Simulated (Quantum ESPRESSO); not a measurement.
## ZrO2 (Cubic zirconia): the gap against the share of exact exchange

How does the gap of ZrO2 (Cubic zirconia) depend on the share of exact exchange in a hybrid functional?

Method: DFT PBE, scalar-relativistic, plane waves, PseudoDojo norm-conserving pseudopotentials, table sr-pbe-0.4.1-standard, in the first sound run; inputs show where later runs differ, in Quantum ESPRESSO 7.5.

The database entry behind the starting cell differs from later determinations by our own check (about 0.5 % short), so it need not match the best structure at ambient conditions.

**1. Set-up**

The structure is cubic, space group Fm-3m (No. 225). The conventional cell has a = 5.070 Å, b = 5.070 Å, c = 5.070 Å, α = 90.00°, β = 90.00°, γ = 90.00°. Zr has 8 O at 2.20 Å nearest. O has 4 Zr at 2.20 Å nearest. Farther neighbours and most contacts between anions are not listed.

**2. Ground state**

The semilocal ground state, on a finer mesh, as the point of departure.

Input file scf.in:

```
&CONTROL
  calculation = 'scf'
  prefix      = 'x'
  outdir      = './tmp'
  pseudo_dir  = './pseudo'
  tprnfor     = .true.
  tstress     = .true.
/
&SYSTEM
  ibrav       = 0
  nat         = 3
  ntyp        = 2
  ecutwfc     = 84.0
  occupations = 'fixed'
  nbnd        = 14
/
&ELECTRONS
  conv_thr         = 1.0d-12
  mixing_beta      = 0.7
  electron_maxstep = 100
/
ATOMIC_SPECIES
 Zr     91.2240  Zr.upf
 O      15.9990  O.upf
CELL_PARAMETERS angstrom
     0.000000000    2.535000000    2.535000000
     2.535000000    0.000000000    2.535000000
     2.535000000    2.535000000    0.000000000
ATOMIC_POSITIONS crystal
 Zr     0.000000000   0.000000000   0.000000000
 O      0.250000000   0.250000000   0.250000000
 O      0.750000000   0.750000000   0.750000000
K_POINTS automatic
 8 8 8 0 0 0
```

On the command line:

```sh
> OMP_NUM_THREADS=1 mpirun -n 4 pw.x -nk 4 -in scf.in > scf.out
```

The log of the run:

```text
Program PWSCF v.7.5

     This program is part of the open-source Quantum ESPRESSO suite
     for quantum simulation of materials; please cite
         "P. Giannozzi et al., J. Phys.:Condens. Matter 21 395502 (2009);
         "P. Giannozzi et al., J. Phys.:Condens. Matter 29 465901 (2017);
         "P. Giannozzi et al., J. Chem. Phys. 152 154105 (2020);
     in publications or presentations arising from this work. More details at

     Message from routine setup:
     using ibrav=0 with symmetry is DISCOURAGED, use correct ibrav instead

     G-vector sticks info
     --------------------
     sticks:   dense  smooth     PW     G-vecs:    dense   smooth      PW
     Sum        1069    1069    313                22995    22995    3719

     Using Slab Decomposition

     bravais-lattice index     =            0
     lattice parameter (alat)  =       6.7747  a.u.
     unit-cell volume          =     219.8672 (a.u.)^3
     number of atoms/cell      =            3
     number of atomic types    =            2
     number of electrons       =        24.00
     number of Kohn-Sham states=           14
     kinetic-energy cutoff     =      84.0000  Ry
     charge density cutoff     =     336.0000  Ry
     scf convergence threshold =      1.0E-12
     mixing beta               =       0.7000
     number of iterations used =            8  plain     mixing
     Exchange-correlation= PBE
                           (   1   4   3   4   0   0   0)

     celldm(1)=   6.774727  celldm(2)=   0.000000  celldm(3)=   0.000000
     celldm(4)=   0.000000  celldm(5)=   0.000000  celldm(6)=   0.000000

     crystal axes: (cart. coord. in units of alat)
               a(1) = (   0.000000   0.707107   0.707107 )
               a(2) = (   0.707107   0.000000   0.707107 )
               a(3) = (   0.707107   0.707107   0.000000 )

     reciprocal axes: (cart. coord. in units 2 pi/alat)
               b(1) = ( -0.707107  0.707107  0.707107 )
               b(2) = (  0.707107 -0.707107  0.707107 )
               b(3) = (  0.707107  0.707107 -0.707107 )

     PseudoPot. # 1 for Zr read from file:
     ./pseudo/Zr.upf
     Pseudo is Norm-conserving + core correction, Zval = 12.0
     Using radial grid of 1622 points,  6 beta functions with:
                l(1) =   0
                l(2) =   0
                l(3) =   1
                l(4) =   1
                l(5) =   2
                l(6) =   2

     PseudoPot. # 2 for O  read from file:
     ./pseudo/O.upf
     Pseudo is Norm-conserving + core correction, Zval =  6.0
     Using radial grid of  936 points,  5 beta functions with:
                l(1) =   0
                l(2) =   0
                l(3) =   1
                l(4) =   1
                l(5) =   2

     atomic species   valence    mass     pseudopotential
     Zr               12.00    91.22400     Zr( 1.00)
     O                 6.00    15.99900     O ( 1.00)

     48 Sym. Ops., with inversion, found

   Cartesian axes

     site n.     atom                  positions (alat units)
         1        Zr     tau(   1) = (   0.0000000   0.0000000   0.0000000  )
         2        O      tau(   2) = (   0.3535534   0.3535534   0.3535534  )
         3        O      tau(   3) = (   1.0606602   1.0606602   1.0606602  )

     number of k points=    29
                       cart. coord. in units 2pi/alat
        k(    1) = (   0.0000000   0.0000000   0.0000000), wk =   0.0039062
        k(    2) = (   0.0883883   0.0883883  -0.0883883), wk =   0.0312500
        k(    3) = (   0.1767767   0.1767767  -0.1767767), wk =   0.0312500
        k(    4) = (   0.2651650   0.2651650  -0.2651650), wk =   0.0312500
        k(    5) = (  -0.3535534  -0.3535534   0.3535534), wk =   0.0156250
        k(    6) = (   0.1767767   0.0000000   0.0000000), wk =   0.0234375
        k(    7) = (   0.2651650   0.0883883  -0.0883883), wk =   0.0937500
        k(    8) = (   0.3535534   0.1767767  -0.1767767), wk =   0.0937500
        k(    9) = (  -0.2651650  -0.4419417   0.4419417), wk =   0.0937500
        k(   10) = (  -0.1767767  -0.3535534   0.3535534), wk =   0.0937500
        k(   11) = (  -0.0883883  -0.2651650   0.2651650), wk =   0.0937500
        k(   12) = (   0.0000000  -0.1767767   0.1767767), wk =   0.0468750
        k(   13) = (   0.3535534   0.0000000   0.0000000), wk =   0.0234375
        k(   14) = (   0.4419417   0.0883883  -0.0883883), wk =   0.0937500
        k(   15) = (  -0.1767767  -0.5303301   0.5303301), wk =   0.0937500
        k(   16) = (  -0.0883883  -0.4419417   0.4419417), wk =   0.0937500
[...]
k(   22) = (   0.3535534   0.1767767   0.0000000), wk =   0.0937500
        k(   23) = (  -0.2651650  -0.4419417   0.6187184), wk =   0.1875000
        k(   24) = (  -0.1767767  -0.3535534   0.5303301), wk =   0.0937500
        k(   25) = (  -0.1767767  -0.5303301   0.7071068), wk =   0.0937500
        k(   26) = (  -0.0883883  -0.4419417   0.6187184), wk =   0.1875000
        k(   27) = (   0.0000000  -0.3535534   0.5303301), wk =   0.0937500
        k(   28) = (  -0.7071068   0.1767767  -0.0000000), wk =   0.0468750
        k(   29) = (  -0.7071068   0.3535534   0.0000000), wk =   0.0234375

     Dense  grid:    22995 G-vectors     FFT dimensions: (  40,  40,  40)

     Initial potential from superposition of free atoms

     starting charge      23.9976, renormalised to      24.0000
     Starting wfcs are   18 randomized atomic wfcs

     per-process dynamical memory:    24.1 Mb

     Self-consistent Calculation

     iteration #  1     ecut=    84.00 Ry     beta= 0.70
     Davidson diagonalization with overlap
     ethr =  1.00E-02,  avg # of iterations =  2.0

     total energy              =    -167.26558126 Ry
     estimated scf accuracy    <       1.12565138 Ry

     iteration #  2     ecut=    84.00 Ry     beta= 0.70
     Davidson diagonalization with overlap
     ethr =  4.69E-03,  avg # of iterations =  4.2

     total energy              =    -167.31002809 Ry
     estimated scf accuracy    <       2.33217274 Ry

     iteration #  3     ecut=    84.00 Ry     beta= 0.70
     Davidson diagonalization with overlap
     ethr =  4.69E-03,  avg # of iterations =  3.0

     total energy              =    -167.80587240 Ry
     estimated scf accuracy    <       0.01003409 Ry

     iteration #  4     ecut=    84.00 Ry     beta= 0.70
     Davidson diagonalization with overlap
     ethr =  4.18E-05,  avg # of iterations =  4.7

     total energy              =    -167.80832332 Ry
     estimated scf accuracy    <       0.01753426 Ry

     iteration #  5     ecut=    84.00 Ry     beta= 0.70
     Davidson diagonalization with overlap
[...]
Davidson diagonalization with overlap
     ethr =  4.75E-09,  avg # of iterations =  2.0

     total energy              =    -167.81254151 Ry
     estimated scf accuracy    <       0.00000017 Ry

     iteration # 11     ecut=    84.00 Ry     beta= 0.70
     Davidson diagonalization with overlap
     ethr =  7.02E-10,  avg # of iterations =  3.5

     total energy              =    -167.81254154 Ry
     estimated scf accuracy    <       0.00000002 Ry

     iteration # 12     ecut=    84.00 Ry     beta= 0.70
     Davidson diagonalization with overlap
     ethr =  9.83E-11,  avg # of iterations =  3.4

     total energy              =    -167.81254154 Ry
     estimated scf accuracy    <          3.0E-09 Ry

     iteration # 13     ecut=    84.00 Ry     beta= 0.70
     Davidson diagonalization with overlap
     ethr =  1.26E-11,  avg # of iterations =  4.3

     total energy              =    -167.81254154 Ry
     estimated scf accuracy    <          3.7E-10 Ry

     iteration # 14     ecut=    84.00 Ry     beta= 0.70
     Davidson diagonalization with overlap
     ethr =  1.56E-12,  avg # of iterations =  2.1

     total energy              =    -167.81254154 Ry
     estimated scf accuracy    <          7.9E-11 Ry

     iteration # 15     ecut=    84.00 Ry     beta= 0.70
     Davidson diagonalization with overlap
     ethr =  3.30E-13,  avg # of iterations =  4.2

     total energy              =    -167.81254154 Ry
     estimated scf accuracy    <          2.4E-11 Ry

     iteration # 16     ecut=    84.00 Ry     beta= 0.70
     Davidson diagonalization with overlap
     ethr =  1.00E-13,  avg # of iterations =  2.4

     End of self-consistent calculation

          k = 0.0000 0.0000 0.0000 (  2837 PWs)   bands (ev):

   -35.6190 -13.4421 -13.4421 -13.4421  -5.7745  -3.1605   7.1272   7.1272
     7.1272  11.8794  11.8794  11.8794  15.8136  15.8136

          k = 0.0884 0.0884-0.0884 (  2824 PWs)   bands (ev):

   -35.6117 -13.5592 -13.4530 -13.4530  -5.5506  -3.3219   7.2796   7.2796
     7.5554  11.5134  11.5977  11.5977  16.1032  16.1032

          k = 0.1768 0.1768-0.1768 (  2860 PWs)   bands (ev):

   -35.5942 -13.8221 -13.4790 -13.4790  -5.0720  -3.6069   7.6529   7.6529
     8.5613  10.7805  11.1053  11.1053  16.5203  16.5203

          k = 0.2652 0.2652-0.2652 (  2869 PWs)   bands (ev):

   -35.5767 -14.0624 -13.5048 -13.5048  -4.8093  -3.6196   8.0150   8.0150
     9.5122  10.1688  10.8198  10.8198  16.5627  16.5627

          k =-0.3536-0.3536 0.3536 (  2884 PWs)   bands (ev):

   -35.5694 -14.1565 -13.5154 -13.5154  -4.8020  -3.5066   8.1509   8.1509
     9.8770   9.9333  10.7681  10.7681  16.4657  16.4657

          k = 0.1768 0.0000 0.0000 (  2826 PWs)   bands (ev):

   -35.6093 -13.5725 -13.4692 -13.4692  -5.4696  -3.3803   7.3159   7.3159
     7.7528  10.6771  11.9147  11.9147  15.9881  16.2967

          k = 0.2652 0.0884-0.0884 (  2853 PWs)   bands (ev):

   -35.5953 -13.7670 -13.5000 -13.4990  -5.0485  -3.6441   7.6118   7.6286
     8.6321   9.7913  11.6341  11.6997  16.3038  16.6439

          k = 0.3536 0.1768-0.1768 (  2853 PWs)   bands (ev):

   -35.5777 -13.9906 -13.5490 -13.5248  -4.6777  -3.7643   7.9469   7.9967
     9.3229   9.7047  11.1508  11.2755  16.5111  16.7575

          k =-0.2652-0.4419 0.4419 (  2869 PWs)   bands (ev):

   -35.5670 -14.1144 -13.5924 -13.5316  -4.6414  -3.6173   7.9823   8.2975
     9.3066  10.3384  10.7871  11.0462  16.5697  16.5932

          k =-0.1768-0.3536 0.3536 (  2858 PWs)   bands (ev):

   -35.5694 -14.0818 -13.6028 -13.5156  -4.6370  -3.6638   7.8731   8.3805
     9.5069  10.1775  10.3360  11.3742  16.3835  16.8196

          k =-0.0884-0.2652 0.2652 (  2861 PWs)   bands (ev):

   -35.5836 -13.9116 -13.5701 -13.4860  -4.7766  -3.7531   7.6724   8.0575
     9.3102  10.0118  10.3721  11.7496  16.3486  16.9076

          k = 0.0000-0.1768 0.1768 (  2850 PWs)   bands (ev):

   -35.6011 -13.6956 -13.5063 -13.4600  -5.2283  -3.5328   7.4263   7.5651
     8.2256  10.7523  10.9244  11.9450  16.1945  16.5811

          k = 0.3536 0.0000 0.0000 (  2858 PWs)   bands (ev):

   -35.5860 -13.8592 -13.5341 -13.5341  -4.7236  -3.8500   7.8666   7.8666
     8.6505   9.3652  11.8388  11.8388  16.4475  16.6611

          k = 0.4419 0.0884-0.0884 (  2861 PWs)   bands (ev):

   -35.5719 -14.0042 -13.5976 -13.5636  -4.3241  -4.0275   7.7817   8.2676
     8.4140  10.4135  11.4976  11.5020  16.6785  16.7070

          k =-0.1768-0.5303 0.5303 (  2864 PWs)   bands (ev):

   -35.5612 -14.0654 -13.7101 -13.5704  -4.3090  -3.8368   7.5075   8.6699
     8.7193  10.8324  11.1973  11.2580  16.6344  16.8922

          k =-0.0884-0.4419 0.4419 (  2861 PWs)   bands (ev):

   -35.5602 -14.0144 -13.8024 -13.5507  -4.3047  -3.8130   7.5897   8.8115
     9.0061   9.9857  11.1725  11.5437  16.4185  17.1119

          k = 0.0000-0.3536 0.3536 (  2854 PWs)   bands (ev):

[...]
k = 0.5303-0.0000 0.0000 (  2854 PWs)   bands (ev):

[...]
k =-0.0884-0.6187 0.6187 (  2859 PWs)   bands (ev):

[...]
k = 0.0000-0.5303 0.5303 (  2870 PWs)   bands (ev):

[...]
k =-0.7071 0.0000 0.0000 (  2874 PWs)   bands (ev):

[...]
k = 0.3536 0.1768 0.0000 (  2861 PWs)   bands (ev):

   -35.5812 -13.9039 -13.5948 -13.5131  -4.6276  -3.8678   7.7395   8.1258
[...]
k =-0.2652-0.4419 0.6187 (  2854 PWs)   bands (ev):

   -35.5670 -14.0173 -13.6906 -13.5426  -4.3733  -3.8804   7.7838   8.4691
[...]
k =-0.1768-0.3536 0.5303 (  2848 PWs)   bands (ev):

   -35.5612 -14.0597 -13.7307 -13.5571  -4.3912  -3.7489   7.7938   8.3920
[...]
k =-0.1768-0.5303 0.7071 (  2856 PWs)   bands (ev):

   -35.5612 -14.0712 -13.6820 -13.5911  -4.1662  -3.9853   7.3160   8.4461
     8.9129  10.8755  11.3537  11.4254  16.6279  16.9378

          k =-0.0884-0.4419 0.6187 (  2862 PWs)   bands (ev):

   -35.5554 -14.0312 -13.8149 -13.6022  -4.1595  -3.8615   7.3407   8.2899
     9.4471  10.3227  11.1890  11.9169  16.6978  17.0713

          k = 0.0000-0.3536 0.5303 (  2864 PWs)   bands (ev):

   -35.5578 -13.9566 -13.8760 -13.5787  -4.1056  -3.9615   7.6511   8.1872
     9.5011   9.9304  11.3489  11.6648  16.5641  17.1255

          k =-0.7071 0.1768-0.0000 (  2862 PWs)   bands (ev):

   -35.5530 -14.1331 -13.7177 -13.6267  -4.2811  -3.7007   6.7809   8.7437
     9.4722  10.6214  10.9486  12.3168  16.5317  17.2067

          k =-0.7071 0.3536 0.0000 (  2872 PWs)   bands (ev):

   -35.5529 -13.9320 -13.9320 -13.6288  -3.9822  -3.9822   7.6379   7.7261
    10.0218  10.0218  11.0203  12.2106  16.9131  17.0652

     highest occupied, lowest unoccupied level (ev):    12.4144   15.8136

!    total energy              =    -167.81254154 Ry
     estimated scf accuracy    <          4.5E-13 Ry

     The total energy is the sum of the following terms:
     one-electron contribution =     -21.92702062 Ry
     hartree contribution      =      26.75819494 Ry
     xc contribution           =     -36.98349797 Ry
     ewald contribution        =    -135.66021788 Ry

     convergence has been achieved in  16 iterations

     Forces acting on atoms (cartesian axes, Ry/au):

     atom    1 type  1   force =    -0.00000000   -0.00000000   -0.00000000
     atom    2 type  2   force =     0.00000000    0.00000000    0.00000000
     atom    3 type  2   force =    -0.00000000    0.00000000   -0.00000000

     Total force =     0.000000     Total SCF correction =     0.000000

     Computing stress (Cartesian axis) and pressure

          total   stress  (Ry/bohr**3)                   (kbar)     P=       62.91
   0.00042764   0.00000000   0.00000000           62.91        0.00        0.00
  -0.00000000   0.00042764  -0.00000000           -0.00       62.91       -0.00
   0.00000000  -0.00000000   0.00042764            0.00       -0.00       62.91

     Writing all to output data dir ./tmp/x.save/ :
     XML data file, charge density, pseudopotentials, collected wavefunctions

   JOB DONE.
```

Wall time 8.3 s (4 MPI ranks of Arm Neoverse V2, shared host); peak memory 0.08 GiB; 33 s of CPU time.

This step gave:

```
free energy                  : -2283.2059 eV
energy per atom              : -761.0686 eV
volume per atom              : 10.86 Å³
pressure                     : 6.291 GPa
gap on the ground-state mesh : 3.399 eV
```

At this level the gap is 3.40 eV on the k-mesh of the self-consistent run, which can miss the band edges.

[end of part 1 of 3]

[Launcher and loader lines and one remark on files are left out of these logs.]

[Logs are printed without paths, hosts, clocks, repeated set-up lines and the standing remarks that a program may print on its own settings, such as how far it seeks lower states.]

[Hosts, paths, dates, database ids (printed as entryN), source tags and the programs' standing remarks are cut or masked in the printed files.]
